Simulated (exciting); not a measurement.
## MgS (Niningerite): the Mg K edge from the Bethe–Salpeter equation

How far do the exchange and direct terms reshape the Mg K edge of MgS (Niningerite)?

Calculated with exciting sodium; X-ray absorption, core-level Bethe-Salpeter equation, exchange and statically screened direct term, Tamm-Dancoff, all-electron LAPW+lo LDA.

Report form: the programs' logs are mostly left out.

### Step 1. Starting point

The structure is cubic, space group Fm-3m (No. 225). Conventional cell: a = 5.203 Å, b = 5.203 Å, c = 5.203 Å, α = 90.00°, β = 90.00°, γ = 90.00°. S has 6 Mg at 2.60 Å nearest. Mg has 6 S at 2.60 Å nearest. Farther neighbours and most contacts between anions are not listed.

Structure file:

```cif
data_structure
_symmetry_space_group_name_H-M 'Fm-3m'
_symmetry_Int_Tables_number 225
_cell_length_a 5.2033
_cell_length_b 5.2033
_cell_length_c 5.2033
_cell_angle_alpha 90.000
_cell_angle_beta 90.000
_cell_angle_gamma 90.000
_cell_volume 140.88
loop_
_atom_site_label
_atom_site_type_symbol
_atom_site_symmetry_multiplicity
_atom_site_Wyckoff_symbol
_atom_site_fract_x
_atom_site_fract_y
_atom_site_fract_z
_atom_site_occupancy
S1 S 4 b 0.50000 0.00000 0.00000 1
Mg1 Mg 4 a 0.00000 0.00000 0.00000 1
```

Differences between curves are given as r.m.s. difference over r.m.s. height.

### Step 2. The self-consistent potential

The species files are the program's own, with muffin-tin radii set in the input.

Input file input.xml:

```
<input>
  <title>MgS</title>
  <structure speciespath="." autormt="false" epslat="1.0e-5">
    <crystal>
      <basevect>0.0000000000 4.9164059712 4.9164059712</basevect>
      <basevect>4.9164059712 0.0000000000 4.9164059712</basevect>
      <basevect>4.9164059712 4.9164059712 0.0000000000</basevect>
    </crystal>
    <species speciesfile="S.xml" rmt="2.300">
      <atom coord="0.5000000000 0.5000000000 0.5000000000"/>
    </species>
    <species speciesfile="Mg.xml" rmt="2.300">
      <atom coord="0.0000000000 0.0000000000 0.0000000000"/>
    </species>
  </structure>
  <groundstate do="fromscratch" xctype="LDA_PW" ngridk="5 5 5" rgkmax="7" gmaxvr="14" nempty="8" swidth="0.001" maxscl="100" epsengy="1e-5"/>
</input>
```

Started as:

```console
$ OMP_NUM_THREADS=1 mpirun -n 2 exciting
```

The job ended after 10 s (2 MPI ranks of Arm Neoverse V1, shared host).

The warnings file holds hints only, no warning.

The mesh shows a gap of 2.98 eV. Core levels (Dirac, from the valence top):

```csv
atom,level,energy (eV)
S,1s1/2,-2388.8
S,2s1/2,-202.8
S,2p1/2,-149.4
S,2p3/2,-148.1
Mg,1s1/2,-1248.1
```

### Step 3. A richer basis for the empty states

Each species file gets more local orbitals, built from u and its energy derivative at 0.15 Ha and u at 0.9 Ha.

input.xml is that of step 2.

Input file SPECIES.xml, added lines:

```
<lo l="L">  <!-- L = 0, 1, 2 -->
  <wf matchingOrder="0" trialEnergy="0.1500" searchE="false"/>
  <wf matchingOrder="1" trialEnergy="0.1500" searchE="false"/>
  <wf matchingOrder="0" trialEnergy="0.9000" searchE="false"/>
</lo>
```

Started as:

```console
$ OMP_NUM_THREADS=1 mpirun -n 2 exciting
```

Run time: 9 s. Hardware: 2 MPI ranks.

Against the first ground state the total energy moves by -5 meV an atom and the gap by -0.01 eV.

### Step 4. Screening, kernels and BSE for Mg atom 2

The absorber has 6 S at 2.60 Å (octahedral, site symmetry m-3m).

Edit input.xml of step 3 so:

```diff
@@ -15,3 +15,20 @@
   </structure>
-  <groundstate do="fromscratch" xctype="LDA_PW" ngridk="5 5 5" rgkmax="7" gmaxvr="14" nempty="8" swidth="0.001" maxscl="100" epsengy="1e-5"/>
+  <groundstate do="skip" xctype="LDA_PW" ngridk="5 5 5" rgkmax="7" gmaxvr="14" nempty="8" swidth="0.001" maxscl="100" epsengy="1e-5"/>
+  <xs xstype="BSE" ngridk="5 5 5" ngridq="5 5 5" vkloff="0.097 0.273 0.493" rgkmax="7" nempty="19" gqmax="3" lmaxapwwf="5" lmaxemat="2" broad="0.01654" tevout="true">
+    <energywindow intv="45.535 47.152" points="440"/>
+    <screening screentype="full" nempty="35"/>
+    <BSE xas="true" xasspecies="2" xasatom="1" xasedge="K" bsetype="singlet" nstlxas="1 15"/>
+    <qpointset>
+      <qpoint>0 0 0</qpoint>
+    </qpointset>
+    <plan>
+      <doonly task="xsgeneigvec"/>
+      <doonly task="writepmatxs"/>
+      <doonly task="scrgeneigvec"/>
+      <doonly task="scrwritepmat"/>
+      <doonly task="screen"/>
+      <doonly task="scrcoulint"/>
+      <doonly task="exccoulint"/>
+    </plan>
+  </xs>
 </input>
```

Input file input.xml for the last start (plan only):

```
  <plan>
    <doonly task="bse"/>
  </plan>
```

Started as:

```console
$ OMP_NUM_THREADS=1 mpirun -n 2 exciting
$ OMP_NUM_THREADS=2 exciting
```

The job ended after 16 min (2 MPI ranks).

Wall time by task: xsgeneigvec 2.7 s, writepmatxs 9.1 s, scrgeneigvec 2.3 s, scrwritepmat 1.7 s, screen 71 s, scrcoulint 6.3 min, exccoulint 7.5 min, bse 48 s.

The Mg K spectrum of Mg atom 2 (energy from the Kohn–Sham onset, core level to the lowest empty state found on the meshes used, 1250.79 eV; the shifted mesh sets it, since it comes nearer the band minimum than the ground-state mesh; Im ε scaled to the maximum of the singlet run; cut below the end of the band set):

```csv
E (eV),Im ε
-3.5,0.02
-3.0,0.03
-2.5,0.03
-2.0,0.05
-1.5,0.06
-1.0,0.09
-0.5,0.16
0.0,0.34
0.5,0.71
1.0,1.00
1.5,0.85
2.0,0.65
2.5,0.65
3.0,0.68
3.5,0.57
4.0,0.49
4.5,0.40
5.0,0.35
5.5,0.30
6.0,0.27
6.5,0.25
7.0,0.26
7.5,0.30
8.0,0.39
8.5,0.48
9.0,0.44
9.5,0.37
10.0,0.32
10.5,0.29
11.0,0.28
11.5,0.28
12.0,0.28
12.5,0.26
13.0,0.24
13.5,0.20
14.0,0.19
14.5,0.19
15.0,0.18
15.5,0.18
16.0,0.17
16.5,0.15
17.0,0.14
17.5,0.14
18.0,0.14
```

Maxima (height): 1.1 eV (1.00), 2.9 eV (0.69) and 8.6 eV (0.48).

The Hamiltonian has 3750 rows. The lowest groups of eigenvalues and the brightest ones, on the scale above. Core spinors bring spin-forbidden partners, so dark means forbidden by spin or by symmetry, and the shifted mesh splits states that symmetry would keep together:

```csv
energy (eV),states within 10 meV,relative strength
-1.345,2,dark
-0.338,2,0.021
-0.108,2,0.038
0.043,2,0.096
0.104,2,0.097
0.184,2,0.12
0.512,2,0.62
0.608,4,1.00
0.882,2,0.88
0.909,2,0.57
0.941,2,0.80
1.407,4,0.65
2.813,4,0.69
```

### Step 5. Independent particles

Edit input.xml of step 4 so:

```diff
@@ -19,3 +19,3 @@
     <screening screentype="full" nempty="35"/>
-    <BSE xas="true" xasspecies="2" xasatom="1" xasedge="K" bsetype="singlet" nstlxas="1 15"/>
+    <BSE xas="true" xasspecies="2" xasatom="1" xasedge="K" bsetype="IP" nstlxas="1 15"/>
     <qpointset>
@@ -24,9 +24,3 @@
     <plan>
-      <doonly task="xsgeneigvec"/>
-      <doonly task="writepmatxs"/>
-      <doonly task="scrgeneigvec"/>
-      <doonly task="scrwritepmat"/>
-      <doonly task="screen"/>
-      <doonly task="scrcoulint"/>
-      <doonly task="exccoulint"/>
+      <doonly task="bse"/>
     </plan>
```

Started as:

```console
$ OMP_NUM_THREADS=2 exciting
```

The job ended after 1.5 s (2 threads).

Maxima (height): 5.4 eV (0.49), 10.2 eV (0.47) and 13.5 eV (0.44). The spectrum differs from the singlet run by 70 % r.m.s. Moving the earlier curve by +3.4 eV leaves 42 %. The highest maximum lies at 5.4 eV (0.49), against 1.1 eV (1.00).

### Step 6. Exchange alone

Edit input.xml of step 5 so:

```diff
@@ -19,3 +19,3 @@
     <screening screentype="full" nempty="35"/>
-    <BSE xas="true" xasspecies="2" xasatom="1" xasedge="K" bsetype="IP" nstlxas="1 15"/>
+    <BSE xas="true" xasspecies="2" xasatom="1" xasedge="K" bsetype="RPA" nstlxas="1 15"/>
     <qpointset>
```

Started as:

```console
$ OMP_NUM_THREADS=2 exciting
```

Wall time 48 s (2 threads).

Maxima (height): 5.4 eV (0.49), 10.2 eV (0.47) and 13.5 eV (0.44). The spectrum is that of the independent-particle run within 1 %.

### Step 7. Local-field cutoff

Changed against the first singlet run: cutoff of the screened term (bohr⁻¹) from 3 to 4.

Edit input.xml of step 6 so:

```diff
@@ -16,6 +16,6 @@
   <groundstate do="skip" xctype="LDA_PW" ngridk="5 5 5" rgkmax="7" gmaxvr="14" nempty="8" swidth="0.001" maxscl="100" epsengy="1e-5"/>
-  <xs xstype="BSE" ngridk="5 5 5" ngridq="5 5 5" vkloff="0.097 0.273 0.493" rgkmax="7" nempty="19" gqmax="3" lmaxapwwf="5" lmaxemat="2" broad="0.01654" tevout="true">
+  <xs xstype="BSE" ngridk="5 5 5" ngridq="5 5 5" vkloff="0.097 0.273 0.493" rgkmax="7" nempty="19" gqmax="4" lmaxapwwf="5" lmaxemat="2" broad="0.01654" tevout="true">
     <energywindow intv="45.535 47.152" points="440"/>
     <screening screentype="full" nempty="35"/>
-    <BSE xas="true" xasspecies="2" xasatom="1" xasedge="K" bsetype="RPA" nstlxas="1 15"/>
+    <BSE xas="true" xasspecies="2" xasatom="1" xasedge="K" bsetype="singlet" nstlxas="1 15"/>
     <qpointset>
@@ -24,3 +24,5 @@
     <plan>
-      <doonly task="bse"/>
+      <doonly task="xsgeneigvec"/>
+      <doonly task="screen"/>
+      <doonly task="scrcoulint"/>
     </plan>
```

Input file input.xml for the exchange start (cutoff and plan only):

```
  gqmax="3"
  <plan>
    <doonly task="exccoulint"/>
  </plan>
```

Input file input.xml for the last start (plan only):

```
  <plan>
    <doonly task="bse"/>
  </plan>
```

Started as:

```console
$ OMP_NUM_THREADS=1 mpirun -n 2 exciting
$ OMP_NUM_THREADS=1 mpirun -n 2 exciting
$ OMP_NUM_THREADS=2 exciting
```

Run time: 22 min. Hardware: 2 MPI ranks.

Wall time by task: xsgeneigvec 2.8 s, screen 2.2 min, scrcoulint 12 min, exccoulint 7.5 min, bse 52 s.

The spectrum differs from the singlet run by 7 % r.m.s. The highest maximum lies at 1.0 eV (1.08), against 1.1 eV (1.00). The kernels miss the short-range part of the Coulomb interaction, its components above their cutoff.

```csv
E (eV),first run,this run
-3.0,0.03,0.03
-2.0,0.05,0.05
-1.0,0.09,0.11
0.0,0.34,0.41
1.0,1.00,1.08
2.0,0.65,0.66
3.0,0.68,0.67
4.0,0.49,0.47
5.0,0.35,0.34
6.0,0.27,0.26
7.0,0.26,0.26
8.0,0.39,0.39
9.0,0.44,0.42
10.0,0.32,0.30
11.0,0.28,0.27
12.0,0.28,0.26
13.0,0.24,0.23
14.0,0.19,0.18
15.0,0.18,0.18
16.0,0.17,0.16
17.0,0.14,0.14
18.0,0.14,0.14
```

### Step 8. Coarser mesh

Changed against the first singlet run: k mesh from 5×5×5 to 3×3×3.

Edit input.xml of step 7 so:

```diff
@@ -16,3 +16,3 @@
   <groundstate do="skip" xctype="LDA_PW" ngridk="5 5 5" rgkmax="7" gmaxvr="14" nempty="8" swidth="0.001" maxscl="100" epsengy="1e-5"/>
-  <xs xstype="BSE" ngridk="5 5 5" ngridq="5 5 5" vkloff="0.097 0.273 0.493" rgkmax="7" nempty="19" gqmax="4" lmaxapwwf="5" lmaxemat="2" broad="0.01654" tevout="true">
+  <xs xstype="BSE" ngridk="3 3 3" ngridq="3 3 3" vkloff="0.097 0.273 0.493" rgkmax="7" nempty="19" gqmax="3" lmaxapwwf="5" lmaxemat="2" broad="0.01654" tevout="true">
     <energywindow intv="45.535 47.152" points="440"/>
@@ -25,4 +25,8 @@
       <doonly task="xsgeneigvec"/>
+      <doonly task="writepmatxs"/>
+      <doonly task="scrgeneigvec"/>
+      <doonly task="scrwritepmat"/>
       <doonly task="screen"/>
       <doonly task="scrcoulint"/>
+      <doonly task="exccoulint"/>
     </plan>
```

Input file input.xml for the last start (plan only):

```
  <plan>
    <doonly task="bse"/>
  </plan>
```

Started as:

```console
$ OMP_NUM_THREADS=1 mpirun -n 2 exciting
$ OMP_NUM_THREADS=2 exciting
```

It took 2.3 min on 2 MPI ranks.

These settings are cheaper. The spectrum differs from the singlet run by 8 % r.m.s. The highest maximum lies at 1.1 eV (0.93), against 1.1 eV (1.00). The first bright state moves from 0.04 to -0.21 eV. The lowest bare transition of this run lies at 0.22 eV, against 0.00. A coarse mesh samples few band energies, and it inflates the long-range part of the attraction.

```csv
E (eV),first run,this run
-3.0,0.03,0.03
-2.0,0.05,0.04
-1.0,0.09,0.09
0.0,0.34,0.33
1.0,1.00,0.92
2.0,0.65,0.80
3.0,0.68,0.61
4.0,0.49,0.50
5.0,0.35,0.32
6.0,0.27,0.27
7.0,0.26,0.25
8.0,0.39,0.43
9.0,0.44,0.44
10.0,0.32,0.31
11.0,0.28,0.32
12.0,0.28,0.24
13.0,0.24,0.23
14.0,0.19,0.17
15.0,0.18,0.17
16.0,0.17,0.19
17.0,0.14,0.14
18.0,0.14,0.14
```

### Step 9. From independent particles to the full kernel

```csv
level,curve passes 0.15 (eV),highest maximum (eV),its height
IP,1.7,5.4,0.49
RPA,1.7,5.4,0.49
singlet,-0.5,1.1,1.00
```

```csv
E (eV),IP,RPA,singlet
-3.0,0.01,0.01,0.03
-2.0,0.01,0.01,0.05
-1.0,0.02,0.02,0.09
0.0,0.03,0.03,0.34
1.0,0.08,0.08,1.00
2.0,0.20,0.20,0.65
3.0,0.25,0.25,0.68
4.0,0.39,0.38,0.49
5.0,0.48,0.48,0.35
6.0,0.44,0.44,0.27
7.0,0.31,0.31,0.26
8.0,0.25,0.25,0.39
9.0,0.35,0.35,0.44
10.0,0.47,0.47,0.32
11.0,0.43,0.43,0.28
12.0,0.40,0.40,0.28
13.0,0.42,0.42,0.24
14.0,0.40,0.40,0.19
15.0,0.33,0.33,0.18
16.0,0.32,0.32,0.17
17.0,0.28,0.28,0.14
18.0,0.23,0.23,0.14
```

### Step 10. What came out

- absorber and edge: Mg K, atom 2
- surroundings: 6 S at 2.60 Å (octahedral, site symmetry m-3m)
- first bright state: 0.04 eV from the Kohn–Sham onset, on this mesh
- highest maximum: 1.1 eV
- cost of the BSE run: 16 min on 2 MPI ranks of Arm Neoverse V1, shared host; the last task ran on as many threads

In words: Is a core exciton bound? Undecided on this mesh: the first bright state (over 5 % of the brightest) lies at 0.04 eV from the Kohn–Sham onset; weaker or dark states reach down to -1.34 eV. Changing the cutoff of the screened term (bohr⁻¹) from 3 to 4 alters the spectrum by 7 % r.m.s. Exchange alone changes the independent-particle spectrum by 0.3 % r.m.s. With 125 k points the binding energies are rough. Exchange and the short-range direct term aren't converged in the kernel cutoff. The zero comes from the shifted mesh, which comes near the band minimum without meeting it. The Kohn–Sham onset, 1251 eV, is no photon energy (tabulated edge of the element: 1303 eV): the scale needs a rigid shift. No quasiparticle correction widens the gap or stretches the bands. Vibrations and energy-dependent lifetimes are left out. The structure is a published determination, not relaxed.

[Logs are printed without paths, hosts, clocks, repeated set-up lines and the standing remarks that a program may print on its own settings, such as how far it seeks lower states.]

[Hosts, paths, dates, database ids (printed as entryN), source tags and the programs' standing remarks are cut or masked in the printed files.]
